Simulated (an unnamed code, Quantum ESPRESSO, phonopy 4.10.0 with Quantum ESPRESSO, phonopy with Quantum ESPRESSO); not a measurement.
```json
{"subject": "BiBrO (P4/nmm): what a setting does to phonons from forces", "lattice_ang": [[3.916, 0.0, 0.0], [0.0, 3.916, 0.0], [0.0, 0.0, 8.077]], "atoms": [["Bi", 0.0, 0.5, 0.1533], ["Bi", 0.5, 0.0, 0.8467], ["Br", 0.0, 0.5, 0.6593], ["Br", 0.5, 0.0, 0.3407], ["O", 0.0, 0.0, 0.0], ["O", 0.5, 0.5, 0.0]], "method": "DFT LDA, scalar-relativistic, plane waves, PseudoDojo norm-conserving pseudopotentials (and 1 further level or step)", "program": "unnamed code, Quantum ESPRESSO 7.5 and phonopy 4.10.0 with Quantum ESPRESSO 7.5", "settings_of_one_run": "X LDA, P PseudoDojo norm-conserving, cutoff 72 Ry, smearing width 0.002 Ry, 6×6×4 k-mesh, 1×1×1 supercell, displacement 0.001 Å, n displaced cells 6", "notes": "The database entry behind the starting cell differs from later determinations by our own check (0.1 to 0.3 % short, probably kX units). No row of the table has an imaginary mode at the zone centre; other wavevectors were not solved. Only the limit of small shifts gives harmonic frequencies; anharmonic terms grow as the square of the shift, soonest in soft modes. Linewidths and thermal expansion are left out. Spin-orbit coupling is left out, which can matter for the heavy elements here.", "results": {"space_group_after_relaxation": "P4/nmm", "highest_and_lowest_optical_mode_quantum_espresso_lda_pseudodojo_72_shift_0p001_a": "458 and 65 cm⁻¹", "highest_and_lowest_optical_mode_quantum_espresso_lda_pseudodojo_72_shift_0p005_a": "458 and 65 cm⁻¹", "highest_and_lowest_optical_mode_quantum_espresso_lda_pseudodojo_72_shift_0p05_a": "458 and 65 cm⁻¹", "highest_and_lowest_optical_mode_quantum_espresso_lda_pseudodojo_72_shift_0p1_a": "458 and 67 cm⁻¹", "highest_and_lowest_optical_mode_quantum_espresso_lda_pseudodojo_72_shift_0p2_a": "458 and 73 cm⁻¹", "highest_optical_zone_centre_mode_no_lo_to_term_first_level": "458.1 cm⁻¹"}}
```

Measured cost of this study's runs, whether or not they are used above (LDA, BiBrO, 6 atoms), all on 4 threads of AMD EPYC 7B13 (Zen 3), shared host:

| program | run | k-mesh | cutoff | supercell | runs | wall time |
| --- | --- | --- | --- | --- | --- | --- |
| unnamed code | SCF | 6×6×2 | 420 eV | – | 1 | 2.2 s |

[Host names and launcher messages were left out of these logs when they were recorded.]

[Logs are printed without paths, hosts, clocks, repeated set-up lines and the standing remarks that a program may print on its own settings, such as how far it seeks lower states.]

[Hosts, paths, dates, database ids (printed as entryN), source tags and the programs' standing remarks are cut or masked in the printed files.]
